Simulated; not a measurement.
# The substitutional impurity Be_Zn in ZnO (P6_3mc) at charge −1

Aim: the structure, spin and electronic states of Be_Zn in ZnO (P6_3mc) with charge −1. The model is a cell of 72 host atoms with 1 Zn taken out and 1 Be put in.

Main program and level: unnamed code; plane-wave PAW DFT, r2SCAN; relaxation and single points of a defect supercell at fixed charge in a uniform background.

**1. Starting point**

The cell holds 72 atoms: 35 Zn, 36 O and 1 Be. Its edges and angles: a = 9.705 Å, b = 9.705 Å, c = 10.424 Å, α = 90.0°, β = 90.0°, γ = 120.0°. It derives from ZnO (space group P6_3mc). Nearest the centre at fractional (0.444, 0.556, 0.500): Be38 at 0.00 Å, O11 at 1.97 Å, O43 at 1.97 Å, O35 at 1.97 Å, O40 at 1.98 Å, Zn9 at 3.21 Å, Zn41 at 3.21 Å, Zn13 at 3.21 Å. The cell carries charge −1.

Coordinates:

```xyz
72
Lattice="9.7047 0.0000 0.0000 -4.8523 8.4045 0.0000 0.0000 0.0000 10.4244" Properties=species:S:1:pos:R:3 pbc="T T T"
Zn    1.6174    0.9338    2.6083
Zn    0.0000    1.8677    0.0022
O     1.6174    0.9338    4.5862
O     0.0000    1.8677    1.9801
Zn    1.6174    0.9338    7.8205
Zn    0.0000    1.8677    5.2144
O     1.6174    0.9338    9.7984
O     0.0000    1.8677    7.1923
Zn    0.0000    3.7353    2.6083
Zn   -1.6174    4.6692    0.0022
O     0.0000    3.7353    4.5862
O    -1.6174    4.6692    1.9801
Zn    0.0000    3.7353    7.8205
Zn   -1.6174    4.6692    5.2144
O     0.0000    3.7353    9.7984
O    -1.6174    4.6692    7.1923
Zn   -1.6174    6.5368    2.6083
Zn   -3.2349    7.4707    0.0022
O    -1.6174    6.5368    4.5862
O    -3.2349    7.4707    1.9801
Zn   -1.6174    6.5368    7.8205
Zn   -3.2349    7.4707    5.2144
O    -1.6174    6.5368    9.7984
O    -3.2349    7.4707    7.1923
Zn    4.8523    0.9338    2.6083
Zn    3.2349    1.8677    0.0022
O     4.8523    0.9338    4.5862
O     3.2349    1.8677    1.9801
Zn    4.8523    0.9338    7.8205
Zn    3.2349    1.8677    5.2144
O     4.8523    0.9338    9.7984
O     3.2349    1.8677    7.1923
Zn    3.2349    3.7353    2.6083
Zn    1.6174    4.6692    0.0022
O     3.2349    3.7353    4.5862
O     1.6174    4.6692    1.9801
Zn    3.2349    3.7353    7.8205
Be    1.6174    4.6692    5.2144
O     3.2349    3.7353    9.7984
O     1.6174    4.6692    7.1923
Zn    1.6174    6.5368    2.6083
Zn    0.0000    7.4707    0.0022
O     1.6174    6.5368    4.5862
O     0.0000    7.4707    1.9801
Zn    1.6174    6.5368    7.8205
Zn    0.0000    7.4707    5.2144
O     1.6174    6.5368    9.7984
O     0.0000    7.4707    7.1923
Zn    8.0872    0.9338    2.6083
Zn    6.4698    1.8677    0.0022
O     8.0872    0.9338    4.5862
O     6.4698    1.8677    1.9801
Zn    8.0872    0.9338    7.8205
Zn    6.4698    1.8677    5.2144
O     8.0872    0.9338    9.7984
O     6.4698    1.8677    7.1923
Zn    6.4698    3.7353    2.6083
Zn    4.8523    4.6692    0.0022
O     6.4698    3.7353    4.5862
O     4.8523    4.6692    1.9801
Zn    6.4698    3.7353    7.8205
Zn    4.8523    4.6692    5.2144
O     6.4698    3.7353    9.7984
O     4.8523    4.6692    7.1923
Zn    4.8523    6.5368    2.6083
Zn    3.2349    7.4707    0.0022
O     4.8523    6.5368    4.5862
O     3.2349    7.4707    1.9801
Zn    4.8523    6.5368    7.8205
Zn    3.2349    7.4707    5.2144
O     4.8523    6.5368    9.7984
O     3.2349    7.4707    7.1923
```

Screening for the image-charge correction: ε∞ = (5.30, 5.30, 5.34), ε0 = (10.07, 10.07, 10.93), from a response run on this crystal (DFPT, PBEsol) at that run's own cell.

The cell's shortest repeat is 9.7 Å.

The total moment is held at 1 μB.

**2. Relaxing the atoms, r2SCAN**

Random displacements of about 0.05 Å break the site symmetry at the start, so that the relaxation can reach a distorted minimum if there is one. Forces are taken at one point at (¼, ¼, ¼). The cell holds 1 electron more than the neutral one, with a uniform background that keeps it neutral on the whole. The electron count is odd, so at least one spin is unpaired; this run locks the moment at 1 μB.

Contents of qm1_M1.relax/input.yaml:

```yaml
crystal:
  lattice:
    - [3.23489549, 0.0, 0.0]
    - [-1.61744775, 2.80150168, 0.0]
    - [0.0, 0.0, 5.2122085]
  atoms:
    - { symbol: Zn, position: [0.66666667, 0.33333333, 0.50041752] }
    - { symbol: Zn, position: [0.33333333, 0.66666667, 0.00041752] }
    - { symbol: O, position: [0.66666667, 0.33333333, 0.87989248] }
    - { symbol: O, position: [0.33333333, 0.66666667, 0.37989248] }
  supercell: [3, 3, 2]
  defects: [{ substitution: { at: 37, symbol: Be } }]
total_charge: -1
basis:
  ecutwfc: 500
  xc_grid: 2
hamiltonian:
  xc: r2scan
  pseudopotentials: { kind: paw, paw: { folder: soft_1 } }
kpoints:
  mp_grid: { grid: [1, 1, 1], shift: [0.25, 0.25, 0.25] }
magnetization:
  spin_polarized: true
  initial_magnetization: 1
  spin_locking: { lock_magnetization: hard }
scf:
  occupations: { method: fixed }
  max_iter: 60
output:
  forces: true
  charged_corrections: { epsilon: [5.3, 5.3, 5.34], static_epsilon: [10.07, 10.07, 10.93] }
relax:
  f_tol: 0.02
  max_steps: 80
  random_displacement: { amplitude: 0.05, seed: 8268 }
checkpoint:
  write: "../qm1_M1.relax.run"
  compress: false
  write_wavefunctions: true
  write_every: 100000
```

Command:

```console
> dft run input.yaml --threads 4 --pin off --max-ram 15073MiB --backend cpu --events-out ev --progress --plain --runs-dir out
```

Numbers of over 12 decimals in the logs are rounded to 6 here.

Log:

```text
[... repeated set-up lines and file paths are left out, and long positions are rounded to six places ...]
Warning: This run holds its total moment fixed (magnetization.spin_locking.lock_magnetization: hard) and mixes its density by anderson or broyden (scf.mixing.algorithm, typed or taken by auto). [...]
Engine: dft, aarch64-unknown-linux-gnu
Pseudopotentials: kind: paw
Pseudopotential: Zn, paw, valence charge 12, recommended cutoff 500 eV (meta_gga), soft_1/Zn.paw
Pseudopotential: O, paw, valence charge 6, recommended cutoff 500 eV (meta_gga), soft_1/O.paw
Pseudopotential: Be, paw, valence charge 2, recommended cutoff 500 eV (meta_gga), soft_1/Be.paw
Functional definition: r2SCAN
  parameter k0 = 0.174
  parameter k1 = 0.065
  parameter a1 = 4.9479
  exchange = r2scan_x(k0 = k0, k1 = k1, a1 = a1)
  correlation = r2scan_c
Crystal: 72 atoms, lattice volume = 850.248 Å³
Basis set: ecut = 500 eV, 21561 PW (Γ), exchange–correlation on 144×144×160 points (8 copies of the dense FFT grid, shifted against one another)
Bands: 392, of which v1, the nominal top of the filled ones, is band 320 counted from 1 (319 counted from 0)
Symmetry: 1 space group operations
k-points: 1
Non-local potential: Zn, projectors of the file, l = 0: 2, l = 1: 2, l = 2: 3, l = 3: 1
Non-local potential: O, projectors of the file, l = 0: 2, l = 1: 2, l = 2: 1
Non-local potential: Be, projectors of the file, l = 0: 2, l = 1: 2, l = 2: 1
PAW form: soft (Blöchl's): semilocal exchange-correlation on the pseudo side does not see the compensation charge
PAW frozen core: Zn, regenerated for the run's functional (the file was generated under x = pbe(κ = 0.804, μ = 0.219515), c = pbe(β = 0.066725))
PAW frozen core: O, regenerated for the run's functional (the file was generated under x = pbe(κ = 0.804, μ = 0.219515), c = pbe(β = 0.066725))
PAW frozen core: Be, regenerated for the run's functional (the file was generated under x = pbe(κ = 0.804, μ = 0.219515), c = pbe(β = 0.066725))
PAW one-centre angular grid: Zn, 590 points (default); XC on 160 Gauss nodes
PAW one-centre angular grid: O, 302 points (default); XC on 160 Gauss nodes
PAW one-centre angular grid: Be, 302 points (default); XC on 224 Gauss nodes
Initial density: superposition of atomic densities (chi_scale 0.1, normalization cell, long waves kept (reshape's long-wave potential 0.29 eV rms))
Starting moments: Σ|m| = 1 μB on 72 of 72 sites
Initial wavefunctions: pseudopotential atomic-orbital guess
Functional: x = r2scan, c = r2scan; τ floored in thin density (d = 2e-4 eV/Å³)
SCF iter   1: F=—  HF=-136990.885875 eV  |F-HF|=—  |Δ(HF+E_count)|=         —  Δρ=6.01e-2 (↑5.76e-2 ↓6.01e-2)  dr2=6.25e1  dr2_τ=3.88e-1  dr2_m=1.41e-2  M=1.000 μB ∫|m|=1.000 μB  β_m=1.20  ethr=3.10e-3  ⟨swp⟩=4.0  Hψ=2858  notcnv=0  defer=140
preconditioner: auto → Resta (q_TF=auto, 2.601 Å⁻¹)  ε∞=5.7  [insulator: Δε(μ)=0.858 eV  Ē_g=14.884 eV  n_scr=242 (ndim 8)  ℏωp=32.2 eV  f_vac=0.000  ε∞_Penn≈5.7]
spin=Collinear: Resta preconditioning applied to the charge; magnetization (m = ρ↑ − ρ↓) channel mixes plain (no charge-response kernel on spin).
SCF iter   2: F=—  HF=-136977.935878 eV  |F-HF|=—  |Δ(HF+E_count)|=    1.29e1  Δρ=3.13e-2 (↑3.13e-2 ↓3.11e-2)  dr2=2.02e1  dr2_τ=8.50e-2  dr2_m=2.04e-4  M=1.000 μB ∫|m|=1.025 μB  β_m=1.20  ethr=3.10e-3  ⟨swp⟩=2.0  Hψ=1428  notcnv=0  defer=138  κ⁻¹=1.0e0(r=1)
SCF iter   3: F=—  HF=-136975.863393 eV  |F-HF|=—  |Δ(HF+E_count)|=    2.07e0  Δρ=8.60e-3 (↑8.49e-3 ↓8.60e-3)  dr2=2.51e0  dr2_τ=1.46e-2  dr2_m=9.30e-4  M=1.000 μB ∫|m|=1.055 μB  β_m=1.20  ethr=3.10e-3  ⟨swp⟩=2.0  Hψ=1205  notcnv=0  defer=138  κ⁻¹=1.7e-2(r=2)
SCF iter   4: F=—  HF=-136975.493538 eV  |F-HF|=—  |Δ(HF+E_count)|=   3.70e-1  Δρ=4.25e-3 (↑3.95e-3 ↓4.25e-3)  dr2=4.17e-1  dr2_τ=5.50e-3  dr2_m=1.78e-3  M=1.000 μB ∫|m|=1.047 μB  β_m=1.20  ethr=3.93e-4  ⟨swp⟩=2.0  Hψ=1324  notcnv=0  defer=140  κ⁻¹=7.8e-3(r=3)
SCF iter   5: F=—  HF=-136975.787171 eV  |F-HF|=—  |Δ(HF+E_count)|=   2.94e-1  Δρ=3.56e-3 (↑3.56e-3 ↓3.39e-3)  dr2=1.76e-1  dr2_τ=1.35e-3  dr2_m=1.25e-4  M=1.000 μB ∫|m|=1.049 μB  β_m=1.20  ethr=6.52e-5  ⟨swp⟩=2.0  Hψ=1221  notcnv=0  defer=141  κ⁻¹=7.5e-4(r=4)
SCF iter   6: F=—  HF=-136975.859697 eV  |F-HF|=—  |Δ(HF+E_count)|=   7.25e-2  Δρ=1.03e-3 (↑6.42e-4 ↓1.03e-3)  dr2=1.80e-2  dr2_τ=1.59e-4  dr2_m=5.72e-4  M=1.000 μB ∫|m|=1.049 μB  β_m=1.20  ethr=2.75e-5  ⟨swp⟩=3.0  Hψ=1293  notcnv=0  defer=141  κ⁻¹=2.5e-4(r=5)
SCF iter   7: F=—  HF=-136975.847409 eV  |F-HF|=—  |Δ(HF+E_count)|=   1.23e-2  Δρ=4.75e-4 (↑4.75e-4 ↓4.62e-4)  dr2=4.28e-3  dr2_τ=4.08e-5  dr2_m=1.38e-5  M=1.000 μB ∫|m|=1.047 μB  β_m=1.20  ethr=2.82e-6  ⟨swp⟩=3.0  Hψ=1253  notcnv=0  defer=141  κ⁻¹=4.5e-5(r=6)
SCF iter   8: F=—  HF=-136975.851083 eV  |F-HF|=—  |Δ(HF+E_count)|=   3.67e-3  Δρ=3.20e-4 (↑3.20e-4 ↓3.04e-4)  dr2=1.01e-3  dr2_τ=1.16e-5  dr2_m=1.97e-6  M=1.000 μB ∫|m|=1.047 μB  β_m=1.20  ethr=6.70e-7  ⟨swp⟩=2.0  Hψ=1355  notcnv=0  defer=141  κ⁻¹=9.8e-6(r=7)
SCF iter   9: F=—  HF=-136975.857507 eV  |F-HF|=—  |Δ(HF+E_count)|=   6.42e-3  Δρ=2.93e-4 (↑2.93e-4 ↓2.88e-4)  dr2=1.20e-3  dr2_τ=3.90e-6  dr2_m=1.55e-7  M=1.000 μB ∫|m|=1.046 μB  β_m=1.20  ethr=1.58e-7  ⟨swp⟩=2.0  Hψ=1293  notcnv=0  defer=141  κ⁻¹=2.1e-6(r=8)
SCF iter  10: F=—  HF=-136975.857683 eV  |F-HF|=—  |Δ(HF+E_count)|=   1.76e-4  Δρ=9.32e-5 (↑9.32e-5 ↓9.32e-5)  dr2=1.98e-4  dr2_τ=9.18e-7  dr2_m=2.49e-8  M=1.000 μB ∫|m|=1.047 μB  β_m=1.20  ethr=1.58e-7  ⟨swp⟩=3.0  Hψ=1245  notcnv=0  defer=141  κ⁻¹=2.8e-7(r=8)
SCF iter  11: F=—  HF=-136975.857528 eV  |F-HF|=—  |Δ(HF+E_count)|=   1.55e-4  Δρ=3.89e-5 (↑3.89e-5 ↓3.28e-5)  dr2=3.25e-5  dr2_τ=2.67e-7  dr2_m=3.33e-7  M=1.000 μB ∫|m|=1.047 μB  β_m=1.20  ethr=3.10e-8  ⟨swp⟩=2.0  Hψ=1141  notcnv=0  defer=141  κ⁻¹=1.8e-6(r=8)
SCF iter  12: F=—  HF=-136975.857509 eV  |F-HF|=—  |Δ(HF+E_count)|=   1.91e-5  Δρ=2.78e-5 (↑2.78e-5 ↓2.61e-5)  dr2=1.07e-5  dr2_τ=4.07e-8  dr2_m=6.94e-8  M=1.000 μB ∫|m|=1.046 μB  β_m=1.20  ethr=1.56e-9  ⟨swp⟩=4.0  Hψ=2612  notcnv=0  κ⁻¹=6.1e-6(r=8)
SCF iter  13: F=-136975.857503 eV  HF=-136975.857502 eV  |F-HF|=9.60e-7  |Δ(HF+E_count)|=   6.27e-6  Δρ=6.43e-6 (↑6.35e-6 ↓6.43e-6)  dr2=5.67e-7  dr2_τ=1.36e-8  dr2_m=1.41e-8  M=1.000 μB ∫|m|=1.047 μB  ethr=1.56e-9  ⟨swp⟩=3.0  Hψ=1998  notcnv=0
SCF 1 converged in 13 iterations: F = -136975.857503 eV  dr2 = 5.67e-7
  greatest PAW one-centre occupation: 0.987 electrons in one spin orbital (limit 2), on the Zn atom at site 4 (counted from 0), in its partial waves of l = 2
[...]
SCF iter   2: F=—  HF=-136978.462847 eV  |F-HF|=—  |Δ(HF+E_count)|=   3.90e-4  Δρ=1.07e-4 (↑1.07e-4 ↓1.05e-4)  dr2=1.54e-4  dr2_τ=1.17e-6  dr2_m=1.35e-8  M=1.000 μB ∫|m|=1.049 μB  β_m=1.20  ethr=5.58e-8  ⟨swp⟩=2.0  Hψ=1491  notcnv=0  defer=141  κ⁻¹=1.0e0(r=1)
SCF iter   3: F=—  HF=-136978.462844 eV  |F-HF|=—  |Δ(HF+E_count)|=   2.40e-6  Δρ=6.11e-5 (↑5.97e-5 ↓6.11e-5)  dr2=5.16e-5  dr2_τ=4.75e-7  dr2_m=1.20e-8  M=1.000 μB ∫|m|=1.049 μB  β_m=1.20  ethr=2.41e-8  ⟨swp⟩=1.0  Hψ=650  notcnv=0  defer=134  κ⁻¹=4.1e-2(r=2)
SCF iter   4: F=—  HF=-136978.463522 eV  |F-HF|=—  |Δ(HF+E_count)|=   6.78e-4  Δρ=8.13e-6 (↑7.97e-6 ↓8.13e-6)  dr2=2.14e-6  dr2_τ=2.13e-8  dr2_m=6.61e-9  M=1.000 μB ∫|m|=1.049 μB  β_m=1.20  ethr=8.07e-9  ⟨swp⟩=2.5  Hψ=1189  notcnv=0  defer=134  κ⁻¹=1.4e-3(r=3)
SCF iter   5: F=—  HF=-136978.463523 eV  |F-HF|=—  |Δ(HF+E_count)|=   5.06e-7  Δρ=5.53e-6 (↑5.53e-6 ↓5.34e-6)  dr2=1.12e-6  dr2_τ=8.29e-9  dr2_m=1.42e-9  M=1.000 μB ∫|m|=1.049 μB  β_m=1.20  ethr=3.34e-10  ⟨swp⟩=2.0  Hψ=652  notcnv=0  defer=134  κ⁻¹=3.5e-4(r=4)
SCF iter   6: F=—  HF=-136978.463523 eV  |F-HF|=—  |Δ(HF+E_count)|=   2.85e-7  Δρ=2.88e-6 (↑2.58e-6 ↓2.88e-6)  dr2=3.21e-7  dr2_τ=2.00e-9  dr2_m=2.15e-9  M=1.000 μB ∫|m|=1.049 μB  β_m=1.20  ethr=1.75e-10  ⟨swp⟩=2.5  Hψ=1259  notcnv=0  defer=134  κ⁻¹=1.1e-4(r=5)
SCF iter   7: F=-136978.463523 eV  HF=-136978.463523 eV  |F-HF|=2.84e-8  |Δ(HF+E_count)|=   1.28e-8  Δρ=1.05e-6 (↑9.88e-7 ↓1.05e-6)  dr2=1.77e-8  dr2_τ=2.87e-10  dr2_m=6.06e-10  M=1.000 μB ∫|m|=1.049 μB  ethr=1.56e-11  ⟨swp⟩=3.5  Hψ=2071  notcnv=0
SCF 6 converged in 7 iterations: F = -136978.463523 eV  dr2 = 1.77e-8
relax step   6: F+E_penalty+E_count = -136978.46352308 eV  Δ(F+E_penalty+E_count) = -7.044e-5 eV  max|allowed force component| = 8.695e-3 eV/Å  Δτ_max = 0.0039 Å  (7 SCF iters, accepted)
NSCF: frozen V_eff on 1 k-points
the band table was solved once a step of the walk had ended and its energy, with any forces and stress, was formed, with the checks that follow a solve (3089 applications of the Hamiltonian). They found nothing against the state; [...]
iter 1 solved again at ethr=2.79e-12 eV; its pass at ethr=3.10e-3 eV (dr2=1.79e-8 eV) is discarded
SCF iter   1: F=—  HF=-136978.463523 eV  |F-HF|=—  |Δ(HF+E_count)|=         —  Δρ=1.05e-6 (↑9.88e-7 ↓1.05e-6)  dr2=1.77e-8  dr2_τ=2.84e-10  dr2_m=6.06e-10  M=1.000 μB ∫|m|=1.049 μB  β_m=1.20  ethr=2.79e-12  ⟨swp⟩=3.0  Hψ=2939  notcnv=0
SCF iter   2: F=-136978.463523 eV  HF=-136978.463523 eV  |F-HF|=1.59e-8  |Δ(HF+E_count)|=   1.58e-8  Δρ=7.02e-7 (↑7.02e-7 ↓6.80e-7)  dr2=9.54e-9  dr2_τ=9.43e-11  dr2_m=2.44e-11  M=1.000 μB ∫|m|=1.049 μB  ethr=2.77e-12  ⟨swp⟩=2.0  Hψ=1431  notcnv=0
SCF 7 converged in 2 iterations: F = -136978.463523 eV  dr2 = 9.54e-9
NSCF: frozen V_eff on 1 k-points
the band table was solved once a step of the walk had ended and its energy, with any forces and stress, was formed, with the checks that follow a solve (2202 applications of the Hamiltonian). They found nothing against the state; [...]
SCF converged after 2 iterations
Stability not checked: this state was not tested for a lower state beside it, because the mixer in use, unlike msr1, does not test its closes by its own steps (another_mixer; see scf.mixing.algorithm and scf.lower_state_search)
Magnetization: 1.0000 μB (320.0000 up, 319.0000 down)
Absolute magnetization: 1.0612 μB (∫|ρ↑−ρ↓|, with the PAW one-centre terms)
Spin contamination: 0.0002 ħ² per cell (⟨S²⟩ above its minimum at these occupations)
Per-site moments (μB) at R_I (Å): [(0.00192999, 0.813228), (0.00206697, 0.814678), (0.010022, 0.813315), [... 69 left out ...]
Free energy (F): -136978.463523 eV
Harris-Foulkes:  -136978.463523 eV  (|F-HF|=1.59e-8)
Internal energy: -136978.463523 eV  (E = F + TS)
E sigma→0 (E₀):  -136978.463523 eV
Fermi energy:    9.309777 (↑ 9.309777, ↓ 6.527194) eV
--- Per-component energies (eV) ---
  E_band       = 742.545433
  E_kinetic    = 11217.224730
  E_local      = -78597.813036  (includes V_loc(G=0)·N_el)
  E_nonlocal   = 30987.490913
  E_hartree    = 29654.126911
  E_xc         = -5001.420086
  E_vxc        = -5467.543003  (∫ρ·V_xc dr)
  E_paw        = -73147.744691  (= ΣΔE_a)
  E_vpaw       = -17027.730351  (= ΣTr[D̂ρ^β])
  E_aug_tail   = 0.011855  (compensation charges beyond the density's cutoff)
  E_vtau       = 322.650557  (kinetic-family band-sum trace: ∫τ·v_τ [+ j·A + Jᵃ·Aᵃ] dr)
  E_ewald      = -52082.786622
  E_core_change = -7.553498  (= ΣΔE_core)
  E_smearing   = -0.000000  (= −TS)
  E_closure    = -0.000000  (closes the sum)
  E_deformation_potential = -14.014520  (in the stress; not in F)
  Σ components = -136978.463523   (vs F -136978.463523, Δ=0.00e0)
--- Forces (eV/Å), atoms counted from 1 ---
  atom   1  Zn     0.00058514    -0.00096892     0.00015467
  atom   2  Zn    -0.00024228     0.00044473    -0.00064477
  [... 6 atoms left out ...]
  atom   9  Zn     0.00205836    -0.00018697    -0.00057715
  [... 1 atom left out ...]
  atom  11  O     -0.00180686     0.00567572     0.00230589
  [... 1 atom left out ...]
  atom  13  Zn     0.00608881     0.00109556    -0.00666156
  [... 19 atoms left out ...]
  atom  33  Zn    -0.00004045    -0.00022538    -0.00499096
  [... 1 atom left out ...]
  atom  35  O      0.00862635    -0.00540484     0.00016935
  [... 2 atoms left out ...]
  atom  38  Be    -0.00517939    -0.00141130     0.00119536
  [... 1 atom left out ...]
  atom  40  O      0.00001388     0.00361800    -0.00127587
  atom  41  Zn     0.00103331    -0.00219202    -0.00131413
  [... 1 atom left out ...]
  atom  43  O     -0.00672121     0.00035318     0.00379633
  [... 1 atom left out ...]
  atom  45  Zn     0.00229237    -0.00113901     0.00111624
  [... 27 atoms left out ...]
  max |Σ_I F_I| component: 1.52e-2 eV/Å
--- Charged-cell corrections in eV (Makov–Payne, q = -1.000 e, ε = [10.070, 10.070, 10.930]) ---
  F (periodic)     = -136978.463523  (uncorrected; the corrections below are reported, never added to it)
  E_corr1          = +0.209311  (monopole, q²α_M/2ε̄L, of the cell on which ε is isotropic)
  F Makov-Payne    = -136978.254212  (F + E_corr1; no measured alignment; for a localised charge, not one spread in a band: unchecked)
  no potential alignment in this run, which stands beside a crystal: run the host's input off dft write-host-input, and read the two finished runs by dft place-levels (neither reads a slab, a wire or a sheet, whose cell leaves a vacuum)
--- Band table (eV) ---
  k-point 0 ↑: bands = ["-12.2245", "-12.1089", "-12.0697", "-12.0383", [... 384 left out ...] "17.5646", "17.6220", "17.6274", "17.7696"]
  k-point 0 ↓: bands = ["-12.2013", "-12.0857", "-12.0467", "-12.0152", [... 384 left out ...] "17.5989", "17.6541", "17.6590", "17.8038"]
--- Relaxed structure (6 steps of the walk, 6 accepted, 0 SCFs on fresh bases) ---
  F+E_penalty+E_count = -136978.46352308 eV   max|allowed force component| = 8.695e-3 eV/Å
  atoms:
    - { symbol: Zn, position: [0.223122, 0.111511, 0.249437] }
    - { symbol: Zn, position: [0.112912, 0.224840, 0.000530] }
    [... 6 atoms left out ...]
    - { symbol: Zn, position: [0.228087, 0.447034, 0.257294] }
    [... 1 atom left out ...]
    - { symbol: O, position: [0.252281, 0.459207, 0.448669] }
    [... 1 atom left out ...]
    - { symbol: Zn, position: [0.228455, 0.447137, 0.743350] }
    [... 19 atoms left out ...]
    - { symbol: Zn, position: [0.553700, 0.447078, 0.257455] }
    [... 1 atom left out ...]
    - { symbol: O, position: [0.541821, 0.458835, 0.448896] }
    [... 2 atoms left out ...]
    - { symbol: Be, position: [0.445112, 0.555393, 0.502210] }
    [... 1 atom left out ...]
    - { symbol: O, position: [0.445115, 0.555512, 0.664632] }
    - { symbol: Zn, position: [0.553710, 0.772692, 0.257428] }
    [... 1 atom left out ...]
    - { symbol: O, position: [0.541448, 0.748353, 0.448814] }
    [... 1 atom left out ...]
    - { symbol: Zn, position: [0.553505, 0.772131, 0.743156] }
    [... 27 atoms left out ...]
```

Run time: 8.1 min. Hardware: 4 threads of Arm Neoverse V1, shared host; peak memory 5 GiB.

The steps of the relaxation:

```
step  energy less that of the first step (eV)  largest force component (eV/Å)
   1                                   0.0000                          2.4968
   2                                  -1.7533                          1.5393
   3                                  -2.5897                          0.2110
   4                                  -2.6055                          0.0638
   5                                  -2.6059                          0.0252
   6                                  -2.6060                          0.0087
```

The atoms that moved most (Å, from the sites as typed, ahead of the random displacement, the mean shift of all atoms taken out):

```
atom      dx      dy      dz  length
 O43  -0.001  -0.247   0.093   0.264
 O11   0.213   0.124   0.092   0.263
 O40   0.000   0.000  -0.263   0.263
 O35  -0.210   0.121   0.094   0.260
Zn33  -0.038   0.022   0.077   0.088
Zn41   0.000  -0.043   0.076   0.087
Zn45   0.001  -0.048  -0.073   0.087
 Zn9   0.037   0.022   0.075   0.086
```

The largest force component ends at 0.0087 eV/Å, within the tolerance of 0.02 eV/Å. The energy fell by 2.61 eV, counted from the randomly displaced start.

Neighbours of Be38 at the end:

```
atom  distance (Å)
 O40         1.693
 O11         1.714
 O43         1.715
 O35         1.717
Zn45         3.103
Zn37         3.103
Zn13         3.104
Zn33         3.136
 Zn9         3.138
Zn41         3.138
 Zn6         3.177
Zn30         3.178
Zn14         3.178
Zn62         3.178
Zn70         3.179
Zn46         3.179
```

[end of part 1 of 2]

[Logs are printed without paths, hosts, clocks, repeated set-up lines and the standing remarks that a program may print on its own settings, such as how far it seeks lower states.]

[Hosts, paths, dates, database ids (printed as entryN), source tags and the programs' standing remarks are cut or masked in the printed files.]

[A defect's name tells the site on which it was built; relaxed atoms can leave that site.]

[For some hosts the program warned that the k-mesh of the response run may be too coarse for force constants and the static dielectric constant; such warnings are not shown here.]
